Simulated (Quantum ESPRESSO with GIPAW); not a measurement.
**BP: from the crystal structure to its NMR spectrum**

Wanted: NMR shieldings for each site of BP.

Program: Quantum ESPRESSO with GIPAW 8.0dev (patched build). Level of theory: DFT, PBEsol, plane-wave PAW (pslibrary 1.0.0 recipes), scalar-relativistic, GIPAW; a patched development version of the program. Results are calculated unless marked as measured.

## (1) Set-up

The structure is hexagonal, space group P6_3mc (No. 186). The conventional cell has a = 3.188 Å, b = 3.188 Å, c = 5.290 Å, α = 90.00°, β = 90.00°, γ = 120.00°. P has 4 B at 1.96 to 1.98 Å nearest. Nearest to B lie 4 P at 1.96 to 1.98 Å. Farther neighbours are not listed.

As a file:

```cif
data_structure
_symmetry_space_group_name_H-M 'P6_3mc'
_symmetry_Int_Tables_number 186
_cell_length_a 3.1883
_cell_length_b 3.1883
_cell_length_c 5.2901
_cell_angle_alpha 90.000
_cell_angle_beta 90.000
_cell_angle_gamma 120.000
_cell_volume 46.57
loop_
_atom_site_label
_atom_site_type_symbol
_atom_site_symmetry_multiplicity
_atom_site_Wyckoff_symbol
_atom_site_fract_x
_atom_site_fract_y
_atom_site_fract_z
_atom_site_occupancy
P1 P 2 b 0.33333 0.66667 0.37459 1
B1 B 2 b 0.33333 0.66667 0.00041 1
```

The cell is a computed entry of the Materials Project; it need not be the form that is stable at ambient conditions.

## (2) Self-consistent run

First the ground state. The response equations take the occupied wavefunctions as exact, so conv_thr is set much tighter than for an energy. No empty states are asked for: the response is solved without them. The mesh has a spacing of 0.19 Å⁻¹ at most. The PAW files were made with ld1.x from the pslibrary 1.0.0 recipes, with GIPAW reconstruction switched on.

Input file scf.in:

```
&control
  calculation = 'scf'
  prefix = 'x'
  outdir = './tmp/'
  pseudo_dir = './'
/
&system
  ibrav = 0
  nat = 4
  ntyp = 2
  ecutwfc = 55
  ecutrho = 330
  nbnd = 8
/
&electrons
  conv_thr = 1.0d-10
  mixing_beta = 0.7
  electron_maxstep = 100
/
ATOMIC_SPECIES
  P 30.974 P.pbesol-n-kjpaw_psl.1.0.0-gipaw.UPF
  B 10.810 B.pbesol-n-kjpaw_psl.1.0.0-gipaw.UPF
CELL_PARAMETERS angstrom
  3.18831564 0.00000000 0.00000000
  -1.59415782 2.76116234 0.00000000
  0.00000000 0.00000000 5.29007353
ATOMIC_POSITIONS crystal
  P 0.33333333 0.66666667 0.37459266
  P 0.66666667 0.33333333 0.87459266
  B 0.33333333 0.66666667 0.00040734
  B 0.66666667 0.33333333 0.50040734
K_POINTS automatic
  12 12 7 1 1 1
```

Started as:

```sh
$ mpirun -np 4 pw.x -nk 4 -in scf.in > scf.out
```

Output:

```text
using ibrav=0 with symmetry is DISCOURAGED, use correct ibrav instead

     bravais-lattice index     =            0
     lattice parameter (alat)  =       6.0250  a.u.
     unit-cell volume          =     314.2762 (a.u.)^3
     number of atoms/cell      =            4
     number of atomic types    =            2
     number of electrons       =        16.00
     number of Kohn-Sham states=            8
     kinetic-energy cutoff     =      55.0000  Ry
     charge density cutoff     =     330.0000  Ry
     scf convergence threshold =      1.0E-10
     mixing beta               =       0.7000
     number of iterations used =            8  plain     mixing
     Exchange-correlation= SLA-PW-PSX-PSC
                           (   1   4  10   8   0   0   0)
[...]
P                 5.00    30.97400     P ( 1.00)
     B                 3.00    10.81000     B ( 1.00)

     12 Sym. Ops. (no inversion) found ( 6 have fractional translation)
[...]
number of k points=   168

     Number of k-points >= 100: set verbosity='high' to print them.

     Dense  grid:    31875 G-vectors     FFT dimensions: (  36,  36,  60)

     Smooth grid:    17381 G-vectors     FFT dimensions: (  30,  30,  48)

     Initial potential from superposition of free atoms

     starting charge      15.9991, renormalised to      16.0000
     Starting wfcs are   16 randomized atomic wfcs

     Self-consistent Calculation

     iteration #  1     ecut=    55.00 Ry     beta= 0.70
     Davidson diagonalization with overlap
     ethr =  1.00E-02,  avg # of iterations =  2.0

     total energy              =    -131.18102250 Ry
     estimated scf accuracy    <       0.26438635 Ry

     iteration #  2     ecut=    55.00 Ry     beta= 0.70
     Davidson diagonalization with overlap
     ethr =  1.65E-03,  avg # of iterations =  2.0

     total energy              =    -131.23280026 Ry
     estimated scf accuracy    <       0.01765926 Ry

     iteration #  3     ecut=    55.00 Ry     beta= 0.70
     Davidson diagonalization with overlap
     ethr =  1.10E-04,  avg # of iterations =  2.0

     total energy              =    -131.23482103 Ry
     estimated scf accuracy    <       0.00095621 Ry

[...]
total energy              =    -131.23541931 Ry
[...]
iteration # 12     ecut=    55.00 Ry     beta= 0.70
     Davidson diagonalization with overlap
     ethr =  2.93E-12,  avg # of iterations =  3.4

     total energy              =    -131.23541931 Ry
     estimated scf accuracy    <          1.0E-09 Ry

     iteration # 13     ecut=    55.00 Ry     beta= 0.70
     Davidson diagonalization with overlap
     ethr =  2.93E-12,  avg # of iterations =  3.0

     End of self-consistent calculation
     [one-electron energies left out]

!    total energy              =    -131.23541931 Ry
     total all-electron energy =     -1465.143805 Ry
     estimated scf accuracy    <          3.9E-12 Ry

     The total energy is the sum of the following terms:
     one-electron contribution =      14.56400274 Ry
     hartree contribution      =       2.53373403 Ry
     xc contribution           =     -14.69442161 Ry
     ewald contribution        =     -41.96275006 Ry
     one-center paw contrib.   =     -91.67598441 Ry

     convergence has been achieved in  13 iterations
[...]
JOB DONE.
```

It took 44 s on 4 MPI ranks of Arm Neoverse N1, shared host; peak memory 0.58 GiB; 2.9 min of CPU time.

It converged in 13 cycles to an estimated accuracy of 4e-12 Ry, on 168 irreducible k-points.

## (3) GIPAW: job nmr

The job finds the current that a weak uniform field induces (applied as a long wave, q_gipaw) and the field that this current makes at each nucleus. On atoms with p or d valence electrons much of the paramagnetic part arises close to the nucleus, where the PAW partial waves rebuild the true states. pawproj makes the reconstruction use the PAW data sets' own projectors.

Input file nmr.in:

```
&inputgipaw
  job = 'nmr'
  prefix = 'x'
  tmp_dir = './tmp/'
  restart_mode = 'from_scratch'
  verbosity = 'low'
  q_gipaw = 0.01
  spline_ps = .true.
  conv_threshold = 1.0d-11
  use_nmr_macroscopic_shape = .false.
  pawproj(1) = .true.
  pawproj(2) = .true.
/
```

Started as:

```sh
$ mpirun -np 4 gipaw.x -in nmr.in > nmr.out
```

Output:

```text
[banner, memory and clock lines left out]
[a note of our patched build left out]

     Parallelizing q-star over 1 images

     IMPORTANT: XC functional enforced from input :
     Exchange-correlation= PBESOL
                           (   1   4  10   8   0   0   0)
     Any further DFT definition will be discarded
     Please, verify this is what you really want

[...]
WARNING: some symmetry operations do not permute x, y and z, so the susceptibility and the shape term are
     wrong: all shieldings move alike (in wurtzite BN nosym gave 13 and 6 ppm more at 3 and 6 points an axis).
     Run pw.x with nosym, and raise the mesh until the susceptibility stays

     alpha_pv=     31.3836 eV

     spline_ps is .false., expect some extrapolation errors

     q-space interpolation up to    66.00 Rydberg

     GIPAW job: nmr
     NMR macroscopic correction: no
[...]
Computing the magnetic susceptibility     isolve=0    ethr=  0.1000E-10
     Starting from scratch
     k-point #    1 of   168      pool #  1    cpu time:       1.2
[...]
End of magnetic susceptibility calculation

     f-sum rule (1st term):
           -16.6364          0.0000          0.0000
            -0.0000        -16.6364          0.0000
             0.0000          0.0000        -16.6395

     f-sum rule (2nd term):
            -0.1580         -0.0000         -0.0000
            -0.0000         -0.1580         -0.0000
            -0.0000         -0.0000         -0.1577

     f-sum rule (should be   -16.7972):
           -16.7945          0.0000          0.0000
            -0.0000        -16.7945          0.0000
            -0.0000         -0.0000        -16.7972

[... susceptibilities left out ...]
     Contributions to the NMR chemical shifts: -------------------------------

     Macroscopic shape contribution in ppm:                    0.00
             0.0000          0.0000          0.0000
             0.0000          0.0000          0.0000
             0.0000          0.0000          0.0000

     Core contribution in ppm:

     Atom  1  P   pos: ( -0.000000  0.577350  0.621527)  core sigma:         907.87
     Atom  2  P   pos: (  0.500000  0.288675  1.451130)  core sigma:         907.87
     Atom  3  B   pos: ( -0.000000  0.577350  0.000676)  core sigma:         164.77
     Atom  4  B   pos: (  0.500000  0.288675  0.830279)  core sigma:         164.77

     Bare contribution in ppm:

     Atom  1  P   pos: ( -0.000000  0.577350  0.621527)  bare sigma:          -7.44
[...]
Atom  2  P   pos: (  0.500000  0.288675  1.451130)  bare sigma:          -7.44
[...]
Atom  3  B   pos: ( -0.000000  0.577350  0.000676)  bare sigma:         -14.36
[...]
Atom  4  B   pos: (  0.500000  0.288675  0.830279)  bare sigma:         -14.36
[...]
Diamagnetic contribution in ppm:

     Atom  1  P   pos: ( -0.000000  0.577350  0.621527)  dia sigma:          -2.50
[...]
Atom  2  P   pos: (  0.500000  0.288675  1.451130)  dia sigma:          -2.50
[...]
Atom  3  B   pos: ( -0.000000  0.577350  0.000676)  dia sigma:           3.19
[...]
Atom  4  B   pos: (  0.500000  0.288675  0.830279)  dia sigma:           3.19
[...]
Paramagnetic contribution in ppm:

     Atom  1  P   pos: ( -0.000000  0.577350  0.621527)  para sigma:        -515.47
[...]
Atom  2  P   pos: (  0.500000  0.288675  1.451130)  para sigma:        -515.47
[...]
Atom  3  B   pos: ( -0.000000  0.577350  0.000676)  para sigma:         -19.62
[...]
Atom  4  B   pos: (  0.500000  0.288675  0.830279)  para sigma:         -19.62
[...]
Paramagnetic US occ-occ contribution in ppm:

     Atom  1  P   pos: ( -0.000000  0.577350  0.621527)  para_oo sigma:          -0.35
[...]
Atom  2  P   pos: (  0.500000  0.288675  1.451130)  para_oo sigma:          -0.35
[...]
Atom  3  B   pos: ( -0.000000  0.577350  0.000676)  para_oo sigma:          -0.21
[...]
Atom  4  B   pos: (  0.500000  0.288675  0.830279)  para_oo sigma:          -0.21
[...]
Paramagnetic US L_R Q_R contribution in ppm:

     Atom  1  P   pos: ( -0.000000  0.577350  0.621527)  para_lq sigma:          69.43
[...]
Atom  2  P   pos: (  0.500000  0.288675  1.451130)  para_lq sigma:          69.43
[...]
Atom  3  B   pos: ( -0.000000  0.577350  0.000676)  para_lq sigma:          -2.60
[...]
Atom  4  B   pos: (  0.500000  0.288675  0.830279)  para_lq sigma:          -2.60
[...]
Total NMR chemical shifts in ppm: ---------------------------------------
     (adopting the Simpson convention for anisotropy and asymmetry)-----------

     Atom  1  P   pos: ( -0.000000  0.577350  0.621527)  Total sigma:         451.54
           439.1426          0.0000         -0.0000
             0.0000        439.1426          0.0000
            -0.0000          0.0000        476.3266

     P       1    anisotropy:     37.18    eta:    0.0000
[...]
Atom  2  P   pos: (  0.500000  0.288675  1.451130)  Total sigma:         451.54
[... its tensor is left out ...]
     Atom  3  B   pos: ( -0.000000  0.577350  0.000676)  Total sigma:         131.17
           128.6555          0.0000          0.0000
             0.0000        128.6555         -0.0000
             0.0000         -0.0000        136.1955

     B       3    anisotropy:      7.54    eta:    0.0000
[...]
Atom  4  B   pos: (  0.500000  0.288675  0.830279)  Total sigma:         131.17
[... its tensor is left out ...]
```

Run time: 8.3 min. Hardware: 4 MPI ranks; peak memory 0.28 GiB.

The f-sum rule is met to 0.0027 of 16.8 (0.02 %). Converged shieldings require that this miss be small, but a small miss does not prove them. gipaw.x warns that with these symmetry operations the susceptibility and the shape term are unreliable; the other terms are not touched.

From the symmetric part of each tensor, with principal values σ11 ≤ σ22 ≤ σ33: σ_iso is their mean, the span is σ33 − σ11 and the skew 3(σ_iso − σ22)/span. (gipaw.x prints an anisotropy in another convention.)

```tsv
site	atom no.	atoms in cell	σ_iso (ppm)	span (ppm)	skew
P	1	2	451.5	37.2	1.00
B	3	2	131.2	7.5	1.00
```

The macroscopic shape term is switched off. For a spherical sample the valence susceptibility of this run would add about 6 ppm to every site, a rough estimate, since the susceptibility converges slowly and lacks part of the PAW terms, above all in hexagonal and trigonal cells. Differences within the crystal don't depend on it, but shieldings of different compounds can't be compared to better than a few ppm without it.

An axis of order three or more runs through P and B, so two principal values coincide and the skew is ±1. In this run the largest span is that of P (site symmetry 3m), with principal values 439.1, 439.1 and 476.3 ppm.

11B also has a quadrupolar coupling here. It is not given: on PAW files the efg job of this gipaw.x leaves out the augmentation charge of neighbouring atoms and can miss by tens of per cent.

## (4) Sites, surroundings and shifts

A shielding is counted from the bare nucleus and a shift from a reference compound, with the opposite sign. Here the reference is a mean over several measured solids, with the slope held at one.

To turn shieldings into shifts, lines fitted to measured solids are used. 11B: δ = (95.8 − σ), zero at BF3.Et2O, fitted to 4 measured values, from BN, Ca(BH4)2 and LiBH4, with a scatter of 2.2 ppm r.m.s., with σ taken with the shape term of a sphere (6.3 ppm here). Kinds of site that fitted badly were split off after the misses were seen, so the scatter is that of the points kept.

Covalently bonded atoms count as neighbours within 1.18 times the sum of their radii. Otherwise a cation's neighbours lie within 1.2 times its shortest bond (1.3 for large cations, each anion's radius taken off where they differ), and an anion's are the cations that count it.

```tsv
site	atom no.	atoms in cell	surroundings	bonds (Å)	δ_iso (ppm)
P	1	2	PB4	1.96 to 1.98	-
B	3	2	BP4	1.96 to 1.98	-41.7
```

Simulated spectrum: 31P MAS at 12.5 kHz, 23.5 T (405.4 MHz), lines broadened by 1.2 ppm; the axis counts ppm from the isotropic position of P, as −Δσ; rigid lattice, with dipolar and J couplings left out. Lines over 1.5 % of the strongest (ppm: area): 30.8: 0.05, 0.0: 1.00, -30.8: 0.04. Spinning sidebands lie 30.8 ppm apart.

## (5) Cost against result

Each row names what was changed: another mesh tests the sampling of the zone; GIPAW's default projectors test the reconstruction; non-relativistic files show the scalar-relativistic share; another cutoff tests the basis.

Changes of σ_iso (ppm) against the run above (PBEsol, cutoffs 55 and 330 Ry, mesh 12×12×7, 36 min). Times are CPU times of pw.x and gipaw.x together, on 4 MPI ranks of Arm Neoverse N1, shared host; on a shared host they are rough. A run is marked as doubtful where the f-sum miss passes 0.015 electrons, or that much for each three atoms in larger cells (with Tl, Pb, Hg, Bi or Sn a third of that, or a mesh spacing over 0.26 Å⁻¹), or where the susceptibility is unphysically large.

```tsv
run	CPU time	f-sum miss	P	B
mesh 16×16×9	79 min	2.0e-4	-0.0	-0.0
GIPAW's own projectors	37 min	0.0027	+0.0	+0.0
non-relativistic files	36 min	0.0026	+0.8	+0.4
cutoffs 45 and 330 Ry	25 min	0.0030	+0.0	-0.2
mesh 8×8×4 (marked)	9.3 min	0.051	-0.6	+0.4
```

The largest move is +0.8 ppm, on P, from non-relativistic files.

## (6) What came out

| Item | Value |
| --- | --- |
| 11B shift | -41.7 ppm |
| 31P shielding without shape term | 451.5 ppm |

**Reading.** 11B has one site (BP4), with isotropic shift -41.7 ppm. Going to mesh 16×16×9 changes no isotropic shielding by more than 0.02 ppm, so the main run is converged in that respect. A higher cutoff was not carried through on these files. The cheaper run with cutoffs 45 and 330 Ry takes about 70 % of the time and is off by 0.15 ppm on B. This build of gipaw.x prints that it is not audited and that its numbers are no references by themselves. It also reports spline_ps as false although the input sets it; why was not traced. The sphere term behind these shifts is unreliable in hexagonal and trigonal cells, by up to a few ppm.

[Banner, clock, file and message-heading lines were taken out of the pw.x and gipaw.x logs.]

[Logs are printed without paths, hosts, clocks, repeated set-up lines and the standing remarks that a program may print on its own settings, such as how far it seeks lower states.]

[Hosts, paths, dates, database ids (printed as entryN), source tags and the programs' standing remarks are cut or masked in the printed files.]

[Where no reference line passes its bar on scatter, no shift is given, so a measured shift of this compound may stand uncompared.]
